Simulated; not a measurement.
# Calculated records

```
Angle-resolved view of monolayer T-CdI2, strain -4 %
1.0
     4.07424    0.00000    0.00000
    -2.03712    3.52840    0.00000
     0.00000    0.00000   18.41853
I Cd
2 1
Direct
  0.33333 0.66667 0.59544
  0.66667 0.33333 0.40456
  0.00000 0.00000 0.50000
# method: DFT, PBEsol, plane-wave PAW, scalar-relativistic; PAW set soft_1
# program: unnamed code
# settings of one run: cutoff 420 eV, 6×6×1 k-mesh, Fermi-Dirac occupations, smearing width 0.02 eV, photon energies (21.2, 150, 400, 1486.7, 9251.7) eV, gaussian fwhm 0.1 eV, lorentzian fwhm at zero 0.1 eV, sample temperature 77 K, light linear, emission gaussian fwhm 0.8 eV, emission angle 45 deg from the normal, DOS method Gaussian, spectral half width 0.08 eV, supercell matrix ([1, 0, 0], [0, 1, 0], [0, 0, 1]), paw, PAW set soft 1
# cost: 2 runs, 9.9 s in all on 4 threads of Arm Neoverse V1, shared host (the runs of this entry)
# notes: Spin–orbit coupling is left out, which matters for the heavy atoms here. The affinity uses the Kohn–Sham gap, which is too small, so the true affinity is lower and the true ionisation potential usually higher.
# ionisation potential: 5.97 eV
# electron affinity (Kohn–Sham): 3.72 eV
```

[Logs are printed without paths, hosts, clocks, repeated set-up lines and the standing remarks that a program may print on its own settings, such as how far it seeks lower states.]

[Hosts, paths, dates, database ids (printed as entryN), source tags and the programs' standing remarks are cut or masked in the printed files.]

[Maps of the electrostatic potential energy from the program leave out the sawtooth potential of an applied field or a dipole correction, so their vacuum need not be flat; work functions include it.]
